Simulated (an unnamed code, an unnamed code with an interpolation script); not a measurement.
## From a coarse GW mesh to bands everywhere: NH4Br (P4/nmm)

G0W0 gives levels on a mesh alone; what do the bands of NH4Br (P4/nmm) look like between the points?

Calculated with the unnamed code; LDA, Wannier functions and G0W0, plane waves, PAW.

**1. The starting structure**

Symmetry: P4/nmm, No. 129, tetragonal system. The conventional cell has a = 5.826 Å, b = 5.826 Å, c = 4.136 Å, α = 90.00°, β = 90.00°, γ = 90.00°. Nearest to H lie 1 N at 1.05 Å. Br has 4 H at 2.45 Å nearest. N has 4 H at 1.05 Å nearest. Farther neighbours and most contacts between anions are not listed.

The cell and positions come from the Crystallography Open Database and are kept as given unless a step says otherwise.

**2. LDA bands**

Levels along a band path, at the cheap level, show where the edges lie and whether the meshes to come will hold them.

This step: DFT, LDA, plane waves, PAW; PAW set soft_1.

input.yaml

```yaml
crystal:
  lattice:
    - [5.826, 0.0, 0.0]
    - [0.0, 5.826, 0.0]
    - [0.0, 0.0, 4.136]
  atoms:
    - { symbol: H, position: [0.0, 0.147, 0.147] }
    - { symbol: H, position: [0.353, 0.5, 0.147] }
    - { symbol: H, position: [0.0, 0.853, 0.147] }
    - { symbol: H, position: [0.647, 0.5, 0.147] }
    - { symbol: H, position: [0.5, 0.353, 0.853] }
    - { symbol: H, position: [0.853, 0.0, 0.853] }
    - { symbol: H, position: [0.5, 0.647, 0.853] }
    - { symbol: H, position: [0.147, 0.0, 0.853] }
    - { symbol: Br, position: [0.0, 0.5, 0.47] }
    - { symbol: Br, position: [0.5, 0.0, 0.53] }
    - { symbol: "N", position: [0.0, 0.0, 0.0] }
    - { symbol: "N", position: [0.5, 0.5, 0.0] }
kpoints:
  mp_grid: { grid: [4, 4, 4] }
  band_path:
    path:
      - [[0.0, 0.0, 0.0], [0.0, 0.5, 0.0], [0.5, 0.5, 0.0], [0.0, 0.0, 0.0], [0.0, 0.0, 0.5], [0.0, 0.5, 0.5], [0.5, 0.5, 0.5], [0.0, 0.0, 0.5]]
      - [[0.0, 0.5, 0.0], [0.0, 0.5, 0.5]]
      - [[0.5, 0.5, 0.0], [0.5, 0.5, 0.5]]
    npoints: 10
hamiltonian:
  xc: lda
  pseudopotentials: { kind: paw, paw: { folder: soft_1 }, xc_functional: pbe }
scf:
  occupations: { method: fermi_dirac, width: 0.02 }
  n_extra_bands: 74
output:
  eigenvalues: true
  forces: true
  stress: true
  fatbands: true
  write_density: true
  write_potential: true
  elf: true
  volumetric_format: npy
```

Command:

```sh
$ dft run input.yaml --threads 2 --pin off --max-ram 92160MiB --backend cuda --events-out ev --progress --plain --runs-dir out --devices 1 --max-vram 13GiB
```

Numbers of over 12 decimals in the logs are rounded to 6 here.

Log:

```text
scf.n_extra_bands = 74 over 16 filled bands (N_el = 32.0): the run solves 90 bands
GPUs: using 1 of 1 available (devices: 1).
Engine: dft, x86_64-unknown-linux-gnu
Pseudopotentials: kind: paw
Pseudopotential: H, paw, valence charge 1, recommended cutoff 420 eV (normal), soft_1/H.paw
Pseudopotential: Br, paw, valence charge 7, recommended cutoff 420 eV (normal), soft_1/Br.paw
Pseudopotential: N, paw, valence charge 5, recommended cutoff 420 eV (normal), soft_1/N.paw
Functional definition: SPW92
  exchange = slater_x
  correlation = pw_c
device memory: the entry about to start is reckoned to put 3.0 GiB on a device that reports 63.5 GiB free (of which the cap on the GPU budget leaves the run 13.0 GiB)
GPU FFT provider: cuFFT
GPU libraries: cuBLAS 13.8.2, cuFFT 12.4.0, cuSOLVER 12.3.4
Crystal: 12 atoms, lattice volume = 140.385 Å³
Basis set: ecut = 420 eV, 2729 PW (Γ)
Bands: 90, of which v1, the nominal top of the filled ones, is band 16 counted from 1 (15 counted from 0)
Symmetry: 16 space group operations
Space group: P4/nmm (ITA 129), of the structure as read, at distance tolerance 5.2e-5 Å
k-points: 18 of 64
Non-local potential: H, projectors of the file, l = 0: 2, l = 1: 1
Non-local potential: Br, projectors of the file, l = 0: 2, l = 1: 2, l = 2: 2
Non-local potential: N, projectors of the file, l = 0: 2, l = 1: 2, l = 2: 1
PAW form: soft (Blöchl's): semilocal exchange-correlation on the pseudo side does not see the compensation charge
PAW frozen core: Br, regenerated for the run's functional, and the local potential with it (the file was generated under x = pbe(κ = 0.804, μ = 0.219515), c = pbe(β = 0.066725))
PAW frozen core: N, regenerated for the run's functional, and the local potential with it (the file was generated under x = pbe(κ = 0.804, μ = 0.219515), c = pbe(β = 0.066725))
PAW one-centre angular grid: H, 110 points (default); XC on 64 Gauss nodes
PAW one-centre angular grid: Br, 110 points (default); XC on 64 Gauss nodes
PAW one-centre angular grid: N, 110 points (default); XC on 64 Gauss nodes
Initial density: superposition of atomic densities (chi_scale 0.1, normalization cell), built separately for each of the 4 bonded fragments (scf.initial_density.interfragment_charge_transfer: auto; true builds it for the cell as a whole; a typed value also counts as a typed key of the start: scf.initial_density.chi_scale says what that changes, if anything)
Initial wavefunctions: pseudopotential atomic-orbital guess
GPU buffer pool allocated for 48000 grid points (all kernels)
GPU transforms: local potential and band sums: pruned to the plane-wave sphere, on 40×40×27
Functional: x = slater, c = lda
SCF iter   1: F=—  HF=-6269.891138 eV  |F-HF|=—  |Δ(HF+E_count)|=         —  Δρ=8.14e-2  dr2=8.46e0  ethr=3.10e-3  ⟨swp⟩=4.3  Hψ=6730  notcnv=0  defer=735
preconditioner: auto → Resta (q_TF=auto, 2.132 Å⁻¹)  ε∞=1.4  [insulator: Δε(μ)=4.166 eV  Ē_g=27.546 eV  σ=0.020 eV  W_gap=1.00  n_scr=18 (ndim 8)  ℏωp=16.6 eV  f_vac=0.000  D(μ)=0.00/eV (n_scr^D=0)  ε∞_Penn≈1.4]
SCF iter   2: F=—  HF=-6267.590718 eV  |F-HF|=—  |Δ(HF+E_count)|=    2.30e0  Δρ=3.49e-2  dr2=1.49e0  ethr=3.10e-3  ⟨swp⟩=2.9  Hψ=2166  notcnv=0  defer=1222
SCF iter   3: F=—  HF=-6267.141899 eV  |F-HF|=—  |Δ(HF+E_count)|=   4.49e-1  Δρ=4.16e-3  dr2=1.58e-2  ethr=3.10e-3  ⟨swp⟩=2.1  Hψ=776  notcnv=0  defer=1222
SCF iter   4: F=—  HF=-6267.140877 eV  |F-HF|=—  |Δ(HF+E_count)|=   1.02e-3  Δρ=4.76e-4  dr2=3.08e-4  ethr=4.93e-5  ⟨swp⟩=2.1  Hψ=2044  notcnv=0  defer=1226
SCF iter   5: F=—  HF=-6267.140874 eV  |F-HF|=—  |Δ(HF+E_count)|=   3.50e-6  Δρ=1.11e-4  dr2=1.57e-5  ethr=9.62e-7  ⟨swp⟩=2.7  Hψ=658  notcnv=0  defer=1226
SCF iter   6: F=—  HF=-6267.140866 eV  |F-HF|=—  |Δ(HF+E_count)|=   8.28e-6  Δρ=2.08e-5  dr2=4.23e-7  ethr=4.89e-8  ⟨swp⟩=2.0  Hψ=644  notcnv=0  defer=1226
SCF iter   7: F=-6267.140865 eV  HF=-6267.140866 eV  |F-HF|=2.85e-9  |Δ(HF+E_count)|=   1.51e-7  Δρ=3.61e-6  dr2=1.41e-8  ethr=3.13e-10  ⟨swp⟩=18.9  Hψ=13881  notcnv=0
SCF 1 converged in 7 iterations: F = -6267.140865 eV  dr2 = 1.41e-8
[...]
device memory: the entry about to start is reckoned to put 2.7 GiB on a device that reports 60.9 GiB free (of which the cap on the GPU budget leaves the run 13.0 GiB)
NSCF: frozen V_eff on 93 k-points
SCF converged after 7 iterations
Free energy (F): -6267.140865 eV
Harris-Foulkes:  -6267.140866 eV  (|F-HF|=2.85e-9)
Internal energy: -6267.140865 eV  (E = F + TS)
E sigma→0 (E₀):  -6267.140865 eV
Fermi energy:    2.080507 eV
--- Per-component energies (eV) ---
  E_band       = -209.811007
  E_kinetic    = 624.867770
  E_local      = -1261.084519  (includes V_loc(G=0)·N_el)
  E_nonlocal   = 184.042660
  E_hartree    = 379.491124
  E_xc         = -572.332215
  E_vxc        = -454.048578  (∫ρ·V_xc dr)
  E_paw        = -4696.896174  (= ΣΔE_a)
  E_vpaw       = -62.566119  (= ΣTr[D̂ρ^β])
  E_aug_tail   = -0.005489  (compensation charges beyond the density's cutoff)
  E_ewald      = -925.797133
  E_core_change = 0.573111  (= ΣΔE_core)
  E_smearing   = -0.000000  (= −TS)
  E_closure    = -0.000000  (closes the sum)
  Σ components = -6267.140865   (vs F -6267.140865, Δ=0.00e0)
--- Forces (eV/Å), atoms counted from 1 ---
  atom   1  H      0.00000000     0.03624866    -0.02900419
  atom   2  H     -0.03624866     0.00000000    -0.02900419
  atom   3  H      0.00000000    -0.03624866    -0.02900419
  atom   4  H      0.03624866     0.00000000    -0.02900419
  atom   5  H      0.00000000    -0.03624866     0.02900419
  atom   6  H     -0.03624866     0.00000000     0.02900419
  atom   7  H      0.00000000     0.03624866     0.02900419
  atom   8  H      0.03624866     0.00000000     0.02900419
  atom   9  Br     0.00000000     0.00000000    -0.30431404
  atom  10  Br     0.00000000     0.00000000     0.30431404
  atom  11  N      0.00000000     0.00000000     0.00000000
  atom  12  N      0.00000000     0.00000000     0.00000000
  max |Σ_I F_I| component: 1.39e-17 eV/Å
--- Stress (GPa, compression-positive) ---
       -2.966558       0.000000       0.000000
        0.000000      -2.966558       0.000000
        0.000000       0.000000      -2.849616
  P = ⅓ Tr σ = -2.9276 GPa (-29.276 kbar)
--- Band table (eV; the first three rows and the last of 18) ---
  k-point 0: bands = [... 12 lower, 0.0987, 0.0987, 0.1414, 0.1935, 3.9485, 5.4532, 6.6093, 6.9562, ... 70 higher]
  k-point 1: bands = [... 12 lower, -0.7734, -0.4721, 0.0621, 0.0621, 5.1023, 6.2794, 7.4910, 7.8951, ... 70 higher]
  k-point 2: bands = [... 12 lower, -1.0532, -1.0300, 0.0200, 0.0200, 6.6700, 7.5890, 7.6418, 7.7823, ... 70 higher]
  k-point 17: bands = [... 12 lower, -0.6942, -0.6942, 0.1230, 0.1230, 5.6838, 5.6838, 6.4142, 6.4142, ... 70 higher]
```

It took 13 s on 1 × NVIDIA H100 80GB HBM3 (shared by 6 runs) with 2 threads of AMD EPYC 7R13 (Zen 3), shared host; peak memory 1 GiB.

This step gave:

- pressure: -2.928 GPa
- filled bands: 16
- gap: 3.755 eV
- valence top at: Γ
- conduction bottom at: Γ
- least direct gap: 3.755 eV

The gap is direct, at Γ.

ELF in the ac plane at fractional y = 0.000, with atoms of H and Br and N within 0.2 Å of it. It is the smooth field of the valence electrons, not physical close to the nuclei.

Values in units of 1e-1, 11 rows by 16 columns, each cell a mean:
```
4.3 8.7 9.6 8.6 2.9 0.8 2.0 2.9 3.1 2.6 1.3 1.0 5.8 9.5 9.5 6.8
7.6 9.4 9.9 8.4 2.6 2.6 5.9 7.1 7.3 6.8 4.5 1.7 5.2 9.7 9.8 8.6
5.4 7.7 8.2 4.5 2.3 5.8 8.1 8.5 8.6 8.4 7.4 3.8 2.5 6.7 8.4 6.4
1.6 2.4 2.2 1.5 4.3 7.9 8.6 7.0 5.8 8.1 8.6 6.6 2.5 1.6 2.6 2.0
0.2 0.2 0.5 2.3 6.4 8.5 7.9 2.1 0.6 5.1 8.6 7.8 4.5 1.1 0.3 0.2
0.1 0.1 0.4 2.8 6.8 8.5 8.1 2.8 1.2 5.7 8.7 7.9 5.1 1.3 0.1 0.1
0.5 0.3 0.2 1.6 5.6 8.1 8.7 7.9 7.2 8.5 8.6 7.3 3.6 0.5 0.2 0.4
3.1 1.9 0.5 0.4 2.8 6.7 8.2 8.6 8.7 8.5 7.7 5.1 1.3 0.3 1.0 2.6
6.6 5.1 2.2 0.4 0.6 3.1 5.8 6.8 7.0 6.5 4.8 1.7 0.3 1.0 3.5 6.0
6.3 6.5 4.6 1.7 0.3 0.5 1.3 2.0 2.2 1.8 0.9 0.3 0.7 3.0 5.7 6.6
1.2 6.2 7.5 5.2 1.2 0.2 0.3 0.4 0.4 0.4 0.2 0.4 2.9 6.7 7.5 3.7
```
Columns run along a (5.8 Å), rows up along c (4.1 Å). Atoms in or near the plane, at fractional coordinates: H at (0.85, 0.85), H at (0.15, 0.85), Br at (0.50, 0.53), N at (0.00, 0.00).

Electrostatic potential energy in the ac plane at fractional y = 0.000, with atoms of H and Br and N within 0.2 Å of it. With pseudopotentials it is smooth inside the atoms' cores, unlike the true potential.

Ten even steps from '0' (-59 eV) to '9' (7 eV), each cell a mean:
```
1357999999998642
6635999999998446
9878998778999779
9999986213799999
9999983001699999
9999983001699999
9999996324899999
9999999878999999
8999999999999998
3689999999999984
0389999999999861
```
Columns run along a (5.8 Å; values clipped at the 3rd and 97th percentile), rows up along c (4.1 Å). Atoms in or near the plane, at fractional coordinates: H at (0.85, 0.85), H at (0.15, 0.85), Br at (0.50, 0.53), N at (0.00, 0.00).

**3. Wannier functions (Br:4p H:1s N:2p) on 8×8×8**

Localised functions give a small Hamiltonian that interpolates between mesh points at no cost.

This step: maximally localised Wannier functions, LDA, plane waves, PAW; PAW set soft_1.

input.yaml, the sections that differ from step 2:

```yaml
kpoints:
  mp_grid: { grid: [4, 4, 4] }
scf:
  occupations: { method: fixed }
  n_extra_bands: 74
output:
  wannier:
    kmesh: [8, 8, 8]
    projections:
      - { species: Br, l: p, shell: 4 }
      - { species: H, l: s, shell: 1 }
      - { species: "N", l: p, shell: 2 }
    minimise: true
    write_hr: true
    seedname: w
    conv_tol: 1.0e-06
    max_iter: 20000
    stability_check: false
    disentanglement:
      window: [-7.5, 12.91]
      frozen_window: [-7.5, 6.95]
      conv_tol: 1.0e-08
# crystal, hamiltonian: as in step 2
```

Log:

```text
[...]
GPUs: using 1 of 1 available (devices: 1).
[...]
GPU FFT provider: cuFFT
GPU libraries: cuBLAS 13.8.2, cuFFT 12.4.0, cuSOLVER 12.3.4
Crystal: 12 atoms, lattice volume = 140.385 Å³
Basis set: ecut = 420 eV, 2729 PW (Γ)
Bands: 90, of which v1, the nominal top of the filled ones, is band 16 counted from 1 (15 counted from 0)
Symmetry: 16 space group operations
[...]
k-points: 18 of 64
[...]
GPU buffer pool allocated for 48000 grid points (all kernels)
[...]
SCF iter   1: F=—  HF=-6269.891138 eV  |F-HF|=—  |Δ(HF+E_count)|=         —  Δρ=8.14e-2  dr2=8.46e0  ethr=3.10e-3  ⟨swp⟩=4.0  Hψ=5385  notcnv=0  defer=1232
[...]
SCF iter   8: F=-6267.140865 eV  HF=-6267.140866 eV  |F-HF|=8.86e-9  |Δ(HF+E_count)|=   1.22e-8  Δρ=4.12e-6  dr2=1.65e-8  ethr=3.13e-10  ⟨swp⟩=11.6  Hψ=12623  notcnv=0
SCF 1 converged in 8 iterations: F = -6267.140865 eV  dr2 = 1.65e-8
[...]
NSCF: frozen V_eff on 18 k-points
the band table was solved once the SCF had ended and its energy, with any forces and stress, was formed, with the checks that follow a solve (6266 applications of the Hamiltonian). They found nothing against the state; the energy, forces and stress were not computed again (output.eigenvalues in the input reference)
[...]
the Wannier pass solved 79 of the 512 points of its mesh, and has the states at the others by symmetry: states obtained by the crystal's operations at points that were solved too leave a residual of 3.05e-13 eV (read by the count's bands and the next), within 6.67e-6 eV
SCF converged after 8 iterations
Free energy (F): -6267.140865 eV
[...]
Internal energy: -6267.140865 eV  (E = F + TS)
E sigma→0 (E₀):  -6267.140865 eV
Fermi energy:    0.193550 eV
[...]
--- Band table (eV; the first three rows and the last of 18) ---
  k-point 0: bands = [... 12 lower, 0.0987, 0.0987, 0.1414, 0.1935, 3.9485, 5.4532, 6.6093, 6.9563, ... 70 higher]
  k-point 1: bands = [... 12 lower, -0.7734, -0.4721, 0.0621, 0.0621, 5.1023, 6.2794, 7.4911, 7.8951, ... 70 higher]
  k-point 2: bands = [... 12 lower, -1.0532, -1.0300, 0.0200, 0.0200, 6.6700, 7.5890, 7.6418, 7.7823, ... 70 higher]
  k-point 17: bands = [... 12 lower, -0.6942, -0.6942, 0.1230, 0.1230, 5.6838, 5.6838, 6.4142, 6.4142, ... 70 higher]
Wannier search: line search 1 of at most 20000: gauge-dependent spread (as the search counts it) 5.1215598 Å², largest recent change 8.7e-1 Å² against conv_tol 1.0e-6 Å², 0 stops escaped
[...]
```

Elapsed: 18 s, on 1 × NVIDIA H100 80GB HBM3 (shared by 6 runs) with 2 threads; peak memory 1.4 GiB.

w.win, one line in 2:

```text
! dft wannier90 interface
! states of the run's bands (counted from 1): 1-36
num_wann  = 20
conv_tol = 1e-6
dis_win_min = -7.5
dis_froz_min = -7.5
dis_num_iter = 10000
guiding_centres = true

Ang
                      0.0                    5.826                      0.0
end unit_cell_cart
begin atoms_frac
H                      0.353                      0.5                    0.147
H                      0.647                      0.5                    0.147
H                      0.853                      0.0                    0.853
H                      0.147                      0.0                    0.853
Br                       0.5                      0.0                     0.53
N                        0.5                      0.5                      0.0
```

This step gave:

```
gauge-invariant spread     : 39.44 Å²
diagonal spread            : 0.02527 Å²
off-diagonal spread        : 1.779 Å²
total spread               : 41.24 Å²
least projectability       : 0.1473
localisation steps         : 118
disentanglement steps      : 278
r.m.s. interpolation error : 0.002078 eV
r.m.s. error near the gap  : 0.002746 eV
```

Near the gap the model misses directly solved bands by 2.7 meV r.m.s. and by 57 meV at most in the window tested. This tests the starting bands, not the corrections carried with them.

Wannier functions, by row:

```tsv
function	x (Å)	y (Å)	z (Å)	spread (Å²)	nearest atom	distance (Å)
1	0	2.913	2.128	2.176	Br9	0.184
2	0	2.913	2.04	1.604	Br9	0.096
3	0	2.913	2.04	1.604	Br9	0.096
4	2.913	0	2.008	2.176	Br10	0.184
5	2.913	0	2.096	1.604	Br10	0.096
6	2.913	0	2.096	1.604	Br10	0.096
7	0	1.266	0.98	3.005	H1	0.554
8	1.647	2.913	0.98	3.005	H2	0.554
9	0	4.56	0.98	3.005	H3	0.554
10	4.179	2.913	0.98	3.005	H4	0.554
11	2.913	1.647	3.156	3.005	H5	0.554
12	4.56	0	3.156	3.005	H6	0.554
13	2.913	4.179	3.156	3.005	H7	0.554
14	1.266	0	3.156	3.005	H8	0.554
15	0	0	0	1.027	N11	0
16	0	0	-0.072	1.094	N11	0.072
17	0	0	0.072	1.094	N11	0.072
18	2.913	2.913	0	1.027	N12	0
19	2.913	2.913	0.072	1.094	N12	0.072
20	2.913	2.913	-0.072	1.094	N12	0.072
```

Frozen up to 6.75 eV; above it the model need not follow the bands. Electronic bands along the path, in eV, zero at the valence-band top:

```tsv
point	band 13	band 14	band 15	band 16	band 17	band 18	band 19	band 20
Γ	-0.09	-0.09	-0.05	0.00	3.75	5.26	6.42	7.92
halfway	-0.53	-0.25	-0.07	-0.03	4.45	5.67	6.61	8.10
X	-0.57	-0.57	-0.08	-0.08	5.55	5.55	8.20	8.20
halfway	-0.32	-0.32	-0.10	-0.10	5.98	5.98	7.94	7.94
M	-0.19	-0.19	-0.14	-0.14	6.57	6.57	7.51	7.51
halfway	-0.60	-0.14	-0.08	-0.06	4.97	6.22	6.63	8.40
Γ	-0.09	-0.09	-0.05	0.00	3.75	5.26	6.42	7.92
halfway	-0.97	-0.67	-0.13	-0.13	4.91	6.09	7.99	8.10
Z	-1.25	-1.22	-0.17	-0.17	6.48	7.45	7.59	8.10
halfway	-1.11	-0.97	-0.36	-0.24	6.63	6.92	6.93	7.55
R	-0.76	-0.76	-0.52	-0.52	6.34	6.34	7.34	7.34
halfway	-0.88	-0.88	-0.26	-0.26	5.85	5.85	6.74	6.74
A	-0.89	-0.89	-0.07	-0.07	5.49	5.49	6.22	6.22
halfway	-1.05	-0.68	-0.59	-0.12	6.25	6.32	6.48	7.54
Z	-1.25	-1.22	-0.17	-0.17	6.48	7.45	7.59	8.10
jump to X	-0.57	-0.57	-0.08	-0.08	5.55	5.55	8.20	8.20
halfway	-0.67	-0.67	-0.61	-0.61	6.26	6.26	7.79	7.79
R	-0.76	-0.76	-0.52	-0.52	6.34	6.34	7.34	7.34
jump to M	-0.19	-0.19	-0.14	-0.14	6.57	6.57	7.51	7.51
halfway	-0.55	-0.55	-0.12	-0.12	6.39	6.39	6.51	6.51
A	-0.89	-0.89	-0.07	-0.07	5.49	5.49	6.22	6.22
```

The same for Kohn-Sham, solved directly:

```tsv
point	band 13	band 14	band 15	band 16	band 17	band 18	band 19	band 20
Γ	-0.09	-0.09	-0.05	0.00	3.75	5.26	6.42	6.76
X	-0.57	-0.57	-0.08	-0.08	5.55	5.55	7.39	7.39
M	-0.19	-0.19	-0.14	-0.14	6.57	6.57	7.49	7.49
Γ	-0.09	-0.09	-0.05	0.00	3.75	5.26	6.42	6.76
Z	-1.25	-1.22	-0.17	-0.17	6.48	7.40	7.45	7.59
R	-0.76	-0.76	-0.52	-0.52	6.34	6.34	7.26	7.26
A	-0.89	-0.89	-0.07	-0.07	5.49	5.49	6.22	6.22
Z	-1.25	-1.22	-0.17	-0.17	6.48	7.40	7.45	7.59
X	-0.57	-0.57	-0.08	-0.08	5.55	5.55	7.39	7.39
R	-0.76	-0.76	-0.52	-0.52	6.34	6.34	7.26	7.26
M	-0.19	-0.19	-0.14	-0.14	6.57	6.57	7.49	7.49
A	-0.89	-0.89	-0.07	-0.07	5.49	5.49	6.22	6.22
```

(Part 1 of 3 ends here.)

[Paths, hosts, dates, memory and timing lines, banners, echoed tables and standing remarks are left out of the program output.]

[Logs are printed without paths, hosts, clocks, repeated set-up lines and the standing remarks that a program may print on its own settings, such as how far it seeks lower states.]

[Runs of the session that timed out or met a known fault of the program may be left out.]

[Hosts, paths, dates, database ids (printed as entryN), source tags and the programs' standing remarks are cut or masked in the printed files.]
